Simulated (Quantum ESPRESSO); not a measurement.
# Carriers in CsI

How do electrons and holes move in CsI? Find the band edges, their curvature and the transport coefficients against doping.

Program: Quantum ESPRESSO 7.5. Level of theory: DFT PBE, scalar-relativistic, plane waves, PseudoDojo norm-conserving pseudopotentials, table sr-pbe-0.4.1-standard. Results are calculated unless marked as measured.

**1. Set-up**

Symmetry: Pm-3m, No. 221, cubic system. The conventional cell has a = 4.567 Å, b = 4.567 Å, c = 4.567 Å, α = 90.00°, β = 90.00°, γ = 90.00°. Cs has 8 I at 3.95 Å nearest. Nearest to I lie 8 Cs at 3.95 Å. Farther neighbours and most contacts between anions are not listed.

Coordinates:

```cif
data_structure
_symmetry_space_group_name_H-M 'Pm-3m'
_symmetry_Int_Tables_number 221
_cell_length_a 4.5667
_cell_length_b 4.5667
_cell_length_c 4.5667
_cell_angle_alpha 90.000
_cell_angle_beta 90.000
_cell_angle_gamma 90.000
_cell_volume 95.24
loop_
_atom_site_label
_atom_site_type_symbol
_atom_site_symmetry_multiplicity
_atom_site_Wyckoff_symbol
_atom_site_fract_x
_atom_site_fract_y
_atom_site_fract_z
_atom_site_occupancy
Cs1 Cs 1 a 0.00000 0.00000 0.00000 1
I1 I 1 b 0.50000 0.50000 0.50000 1
```

**2. A first look on a coarse mesh**

A coarse mesh with broad smearing shows cheaply whether there is a gap and how far the cell is from rest. The later settings follow from it.

Input file probe.in:

```
 &control
    calculation='scf',
    prefix='x',
    outdir='./tmp',
    pseudo_dir='./pseudo',
    tprnfor=.true.,
    tstress=.true.,
    verbosity='high',
 /
 &system
    ibrav=0,
    nat=2,
    ntyp=2,
    ecutwfc=70.0,
    occupations='smearing',
    smearing='gaussian',
    degauss=0.01,
 /
 &electrons
    conv_thr=1.0d-07,
    mixing_beta=0.7,
    electron_maxstep=100,
 /
ATOMIC_SPECIES
 Cs    132.9055  Cs.upf
 I     126.9045  I.upf
CELL_PARAMETERS angstrom
     4.566700000    0.000000000    0.000000000
     0.000000000    4.566700000    0.000000000
     0.000000000    0.000000000    4.566700000
ATOMIC_POSITIONS crystal
 Cs     0.000000000   0.000000000   0.000000000
 I      0.500000000   0.500000000   0.500000000
K_POINTS automatic
 4 4 4 0 0 0
```

Started as:

```console
> OMP_NUM_THREADS=1 mpirun -n 4 pw.x -nk 4 -in probe.in > probe.out
```

The program printed:

```text
Program PWSCF v.7.5

     This program is part of the open-source Quantum ESPRESSO suite
     for quantum simulation of materials; please cite
         "P. Giannozzi et al., J. Phys.:Condens. Matter 21 395502 (2009);
         "P. Giannozzi et al., J. Phys.:Condens. Matter 29 465901 (2017);
         "P. Giannozzi et al., J. Chem. Phys. 152 154105 (2020);
     in publications or presentations arising from this work. More details at

     Message from routine setup:
     using ibrav=0 with symmetry is DISCOURAGED, use correct ibrav instead

     G-vector sticks info
     --------------------
     sticks:   dense  smooth     PW     G-vecs:    dense   smooth      PW
     Sum        1649    1649    481                50733    50733    7881

     Using Slab Decomposition

     bravais-lattice index     =            0
     lattice parameter (alat)  =       8.6298  a.u.
     unit-cell volume          =     642.6937 (a.u.)^3
     number of atoms/cell      =            2
     number of atomic types    =            2
     number of electrons       =        16.00
     number of Kohn-Sham states=           12
     kinetic-energy cutoff     =      70.0000  Ry
     charge density cutoff     =     280.0000  Ry
     scf convergence threshold =      1.0E-07
     mixing beta               =       0.7000
     number of iterations used =            8  plain     mixing
     Exchange-correlation= PBE
                           (   1   4   3   4   0   0   0)

     celldm(1)=   8.629812  celldm(2)=   0.000000  celldm(3)=   0.000000
     celldm(4)=   0.000000  celldm(5)=   0.000000  celldm(6)=   0.000000

     crystal axes: (cart. coord. in units of alat)
               a(1) = (   1.000000   0.000000   0.000000 )
               a(2) = (   0.000000   1.000000   0.000000 )
               a(3) = (   0.000000   0.000000   1.000000 )

     reciprocal axes: (cart. coord. in units 2 pi/alat)
               b(1) = (  1.000000  0.000000  0.000000 )
               b(2) = (  0.000000  1.000000  0.000000 )
               b(3) = (  0.000000  0.000000  1.000000 )

     PseudoPot. # 1 for Cs read from file:
     ./pseudo/Cs.upf
     Pseudo is Norm-conserving + core correction, Zval =  9.0
     Using radial grid of 2414 points,  8 beta functions with:
                l(1) =   0
                l(2) =   0
                l(3) =   1
                l(4) =   1
                l(5) =   2
                l(6) =   2
                l(7) =   3
                l(8) =   3

     PseudoPot. # 2 for I  read from file:
     ./pseudo/I.upf
     Pseudo is Norm-conserving + core correction, Zval =  7.0
     Using radial grid of 1196 points,  6 beta functions with:
                l(1) =   0
                l(2) =   0
                l(3) =   1
                l(4) =   1
                l(5) =   2
                l(6) =   2

     atomic species   valence    mass     pseudopotential
     Cs                9.00   132.90550     Cs( 1.00)
     I                 7.00   126.90450     I ( 1.00)

     48 Sym. Ops., with inversion, found

                                    s                        frac. trans.

      isym =  1     identity

 cryst.   s( 1) = (     1          0          0      )
                  (     0          1          0      )
                  (     0          0          1      )

 cart.    s( 1) = (  1.0000000  0.0000000  0.0000000 )
                  (  0.0000000  1.0000000  0.0000000 )
                  (  0.0000000  0.0000000  1.0000000 )

      isym =  2     180 deg rotation - cart. axis [0,0,1]

 cryst.   s( 2) = (    -1          0          0      )
                  (     0         -1          0      )
                  (     0          0          1      )

 cart.    s( 2) = ( -1.0000000  0.0000000  0.0000000 )
                  (  0.0000000 -1.0000000  0.0000000 )
                  (  0.0000000  0.0000000  1.0000000 )

      isym =  3     180 deg rotation - cart. axis [0,1,0]

 cryst.   s( 3) = (    -1          0          0      )
                  (     0          1          0      )
                  (     0          0         -1      )

 cart.    s( 3) = ( -1.0000000  0.0000000  0.0000000 )
                  (  0.0000000  1.0000000  0.0000000 )
                  (  0.0000000  0.0000000 -1.0000000 )

      isym =  4     180 deg rotation - cart. axis [1,0,0]

 cryst.   s( 4) = (     1          0          0      )
                  (     0         -1          0      )
                  (     0          0         -1      )

 cart.    s( 4) = (  1.0000000  0.0000000  0.0000000 )
                  (  0.0000000 -1.0000000  0.0000000 )
                  (  0.0000000  0.0000000 -1.0000000 )

      isym =  5     180 deg rotation - cart. axis [1,1,0]

 cryst.   s( 5) = (     0          1          0      )
[...]
cart.    s( 5) = (  0.0000000  1.0000000  0.0000000 )
[...]
isym =  6     180 deg rotation - cart. axis [1,-1,0]

 cryst.   s( 6) = (     0         -1          0      )
[...]
cart.    s( 6) = (  0.0000000 -1.0000000  0.0000000 )
[...]
isym =  7      90 deg rotation - cart. axis [0,0,-1]

 cryst.   s( 7) = (     0         -1          0      )
[...]
cart.    s( 7) = (  0.0000000  1.0000000  0.0000000 )
[...]
isym =  8      90 deg rotation - cart. axis [0,0,1]

 cryst.   s( 8) = (     0          1          0      )
[...]
cart.    s( 8) = (  0.0000000 -1.0000000  0.0000000 )
[...]
isym =  9     180 deg rotation - cart. axis [1,0,1]

 cryst.   s( 9) = (     0          0          1      )
[...]
cart.    s( 9) = (  0.0000000  0.0000000  1.0000000 )
[...]
isym = 10     180 deg rotation - cart. axis [-1,0,1]

 cryst.   s(10) = (     0          0         -1      )
[...]
cart.    s(10) = (  0.0000000  0.0000000 -1.0000000 )
[...]
isym = 11      90 deg rotation - cart. axis [0,1,0]

 cryst.   s(11) = (     0          0         -1      )
[...]
cart.    s(11) = (  0.0000000  0.0000000  1.0000000 )
[...]
isym = 12      90 deg rotation - cart. axis [0,-1,0]

 cryst.   s(12) = (     0          0          1      )
[...]
cart.    s(12) = (  0.0000000  0.0000000 -1.0000000 )
[...]
isym = 13     180 deg rotation - cart. axis [0,1,1]

 cryst.   s(13) = (    -1          0          0      )
[...]
cart.    s(13) = ( -1.0000000  0.0000000  0.0000000 )
[...]
------------------
     ethr =  1.26E-09,  avg # of iterations =  5.4

     End of self-consistent calculation

          k = 0.0000 0.0000 0.0000 (  6403 PWs)   bands (ev):

   -17.2311  -7.4993  -3.9283  -3.9283  -3.9283   3.0687   3.0687   3.0687
     7.0366   7.3476   7.3476  10.9376

     occupation numbers
     1.0000   1.0000   1.0000   1.0000   1.0000   1.0000   1.0000   1.0000
     0.0000   0.0000   0.0000   0.0000

          k = 0.0000 0.0000 0.2500 (  6367 PWs)   bands (ev):

   -17.2188  -7.5047  -4.0039  -3.8969  -3.8969   2.2202   2.9951   2.9951
     7.7135   8.1522   8.6001  10.8256

     occupation numbers
     1.0000   1.0000   1.0000   1.0000   1.0000   1.0000   1.0000   1.0000
     0.0000   0.0000   0.0000   0.0000

          k = 0.0000 0.0000-0.5000 (  6382 PWs)   bands (ev):

   -17.2064  -7.5133  -4.0633  -3.8649  -3.8649   1.6010   2.9184   2.9184
     8.3764   9.6469   9.8895   9.8930

     occupation numbers
     1.0000   1.0000   1.0000   1.0000   1.0000   1.0000   1.0000   1.0000
     0.0000   0.0000   0.0000   0.0000

          k = 0.0000 0.2500 0.2500 (  6352 PWs)   bands (ev):

   -17.2071  -7.4646  -4.1146  -3.9704  -3.8713   2.2096   2.6062   3.0147
     8.1787   8.3928   9.2332   9.9144

     occupation numbers
     1.0000   1.0000   1.0000   1.0000   1.0000   1.0000   1.0000   1.0000
     0.0000   0.0000   0.0000   0.0000

          k = 0.0000 0.2500-0.5000 (  6344 PWs)   bands (ev):

   -17.1953  -7.4254  -4.1721  -4.0883  -3.8452   1.9439   2.5713   3.0313
     8.1163   8.6848   9.9902  10.0786

     occupation numbers
     1.0000   1.0000   1.0000   1.0000   1.0000   1.0000   1.0000   1.0000
     0.0000   0.0000   0.0000   0.0000

          k = 0.0000-0.5000-0.5000 (  6304 PWs)   bands (ev):

   -17.1842  -7.3299  -4.2918  -4.2918  -3.8253   2.2988   2.2988   3.1547
     7.4091   8.0875   9.2690   9.2690

     occupation numbers
     1.0000   1.0000   1.0000   1.0000   1.0000   1.0000   1.0000   1.0000
     0.0000   0.0000   0.0000   0.0000

          k = 0.2500 0.2500 0.2500 (  6358 PWs)   bands (ev):

   -17.1959  -7.4100  -4.0713  -4.0713  -3.9902   2.4318   2.4657   2.4657
     9.1363   9.1364   9.3632   9.4404

     occupation numbers
     1.0000   1.0000   1.0000   1.0000   1.0000   1.0000   1.0000   1.0000
     0.0000   0.0000   0.0000   0.0000

          k = 0.2500 0.2500-0.5000 (  6344 PWs)   bands (ev):

   -17.1846  -7.3541  -4.2008  -4.0705  -4.0266   2.0240   2.3238   2.6738
     8.6608   8.9926   9.1298  10.5096

     occupation numbers
     1.0000   1.0000   1.0000   1.0000   1.0000   1.0000   1.0000   1.0000
     0.0000   0.0000   0.0000   0.0000

          k = 0.2500-0.5000-0.5000 (  6344 PWs)   bands (ev):

   -17.1738  -7.2786  -4.2368  -4.2368  -4.0081   2.0729   2.0729   2.4123
     8.5164   9.5427   9.5941   9.5941

     occupation numbers
     1.0000   1.0000   1.0000   1.0000   1.0000   1.0000   1.0000   1.0000
     0.0000   0.0000   0.0000   0.0000

          k =-0.5000-0.5000-0.5000 (  6272 PWs)   bands (ev):

   -17.1633  -7.2254  -4.1796  -4.1796  -4.1796   1.8546   1.8546   1.8546
    10.3334  10.3334  10.3335  11.0258

     occupation numbers
     1.0000   1.0000   1.0000   1.0000   1.0000   1.0000   1.0000   1.0000
     0.0000   0.0000   0.0000   0.0000

     the Fermi energy is     4.6419 ev

!    total energy              =     -72.85330747 Ry
     estimated scf accuracy    <       0.00000003 Ry
     smearing contrib. (-TS)   =      -0.00000000 Ry
     internal energy E=F+TS    =     -72.85330747 Ry

     The total energy is F=E-TS. E is the sum of the following terms:
     one-electron contribution =      -4.68897091 Ry
     hartree contribution      =       8.09324797 Ry
     xc contribution           =     -21.80766273 Ry
     ewald contribution        =     -54.44992180 Ry

     convergence has been achieved in   6 iterations

     Forces acting on atoms (cartesian axes, Ry/au):

     atom    1 type  1   force =     0.00000000    0.00000000    0.00000000
     atom    2 type  2   force =     0.00000000    0.00000000    0.00000000
     The non-local contrib.  to forces
     atom    1 type  1   force =     0.00000000    0.00000000    0.00000000
     atom    2 type  2   force =     0.00000000    0.00000000    0.00000000
     The ionic contribution  to forces
     atom    1 type  1   force =    -0.00000000   -0.00000000   -0.00000000
     atom    2 type  2   force =     0.00000000    0.00000000    0.00000000
     The local contribution  to forces
     atom    1 type  1   force =     0.00000000    0.00000000    0.00000000
     atom    2 type  2   force =     0.00000000    0.00000000    0.00000000
     The core correction contribution to forces
     atom    1 type  1   force =     0.00000000    0.00000000    0.00000000
     atom    2 type  2   force =    -0.00000000   -0.00000000   -0.00000000
     The Hubbard contrib.    to forces
     atom    1 type  1   force =     0.00000000    0.00000000    0.00000000
     atom    2 type  2   force =     0.00000000    0.00000000    0.00000000
     The SCF correction term to forces
     atom    1 type  1   force =    -0.00000000   -0.00000000   -0.00000000
     atom    2 type  2   force =    -0.00000000    0.00000000   -0.00000000

     Total force =     0.000000     Total SCF correction =     0.000000

     Computing stress (Cartesian axis) and pressure

          total   stress  (Ry/bohr**3)                   (kbar)     P=        7.53
   0.00005118   0.00000000   0.00000000            7.53        0.00        0.00
   0.00000000   0.00005118   0.00000000            0.00        7.53        0.00
   0.00000000   0.00000000   0.00005118            0.00        0.00        7.53

     kinetic stress (kbar)   2548.40      0.00      0.00
                                0.00   2548.40      0.00
                                0.00      0.00   2548.40

     local   stress (kbar)  -1369.77     -0.00     -0.00
                               -0.00  -1369.77     -0.00
                               -0.00     -0.00  -1369.77

     nonloc. stress (kbar)   3576.36      0.00      0.00
                                0.00   3576.36      0.00
                                0.00      0.00   3576.36

     hartree stress (kbar)    617.48     -0.00      0.00
                               -0.00    617.48     -0.00
                                0.00     -0.00    617.48

     exc-cor stress (kbar)   1324.34     -0.00     -0.00
                               -0.00   1324.34      0.00
                               -0.00      0.00   1324.34

     corecor stress (kbar)  -2534.97      0.00     -0.00
                                0.00  -2534.97     -0.00
                               -0.00     -0.00  -2534.97

     ewald   stress (kbar)  -4154.32     -0.00     -0.00
                               -0.00  -4154.32     -0.00
                               -0.00     -0.00  -4154.32

     hubbard stress (kbar)      0.00      0.00      0.00
                                0.00      0.00      0.00
                                0.00      0.00      0.00

     DFT-D   stress (kbar)      0.00      0.00      0.00
[...]
XDM     stress (kbar)      0.00      0.00      0.00
[...]
dft-nl  stress (kbar)      0.00      0.00      0.00
                                0.00      0.00      0.00
                                0.00      0.00      0.00

     TS-vdW  stress (kbar)      0.00      0.00      0.00
                                0.00      0.00      0.00
                                0.00      0.00      0.00

     MDB     stress (kbar)      0.00      0.00      0.00
                                0.00      0.00      0.00
                                0.00      0.00      0.00

     3D-RISM stress (kbar)      0.00      0.00      0.00
                                0.00      0.00      0.00
                                0.00      0.00      0.00

     Writing all to output data dir ./tmp/x.save/ :
     XML data file, charge density, pseudopotentials, collected wavefunctions

   JOB DONE.
```

Elapsed: 4.5 s, on 4 MPI ranks of Arm Neoverse V1, shared host; peak memory 0.08 GiB.

A gap read on the k-mesh alone can miss the band edges.

This step gave:

```yaml
free_energy: -991.2197 eV
energy_per_atom: -495.6099 eV
volume_per_atom: 47.62 Å³
pressure: 0.753 GPa
gap_on_the_ground_state_mesh: 3.882 eV
```

The cell starts near rest (0.8 GPa), and the mesh shows a gap of 3.88 eV.

(Continued in part 2 of 3.)

[Launcher and loader lines and one remark on files are left out of these logs.]

[Logs are printed without paths, hosts, clocks, repeated set-up lines and the standing remarks that a program may print on its own settings, such as how far it seeks lower states.]

[Hosts, paths, dates, database ids (printed as entryN), source tags and the programs' standing remarks are cut or masked in the printed files.]
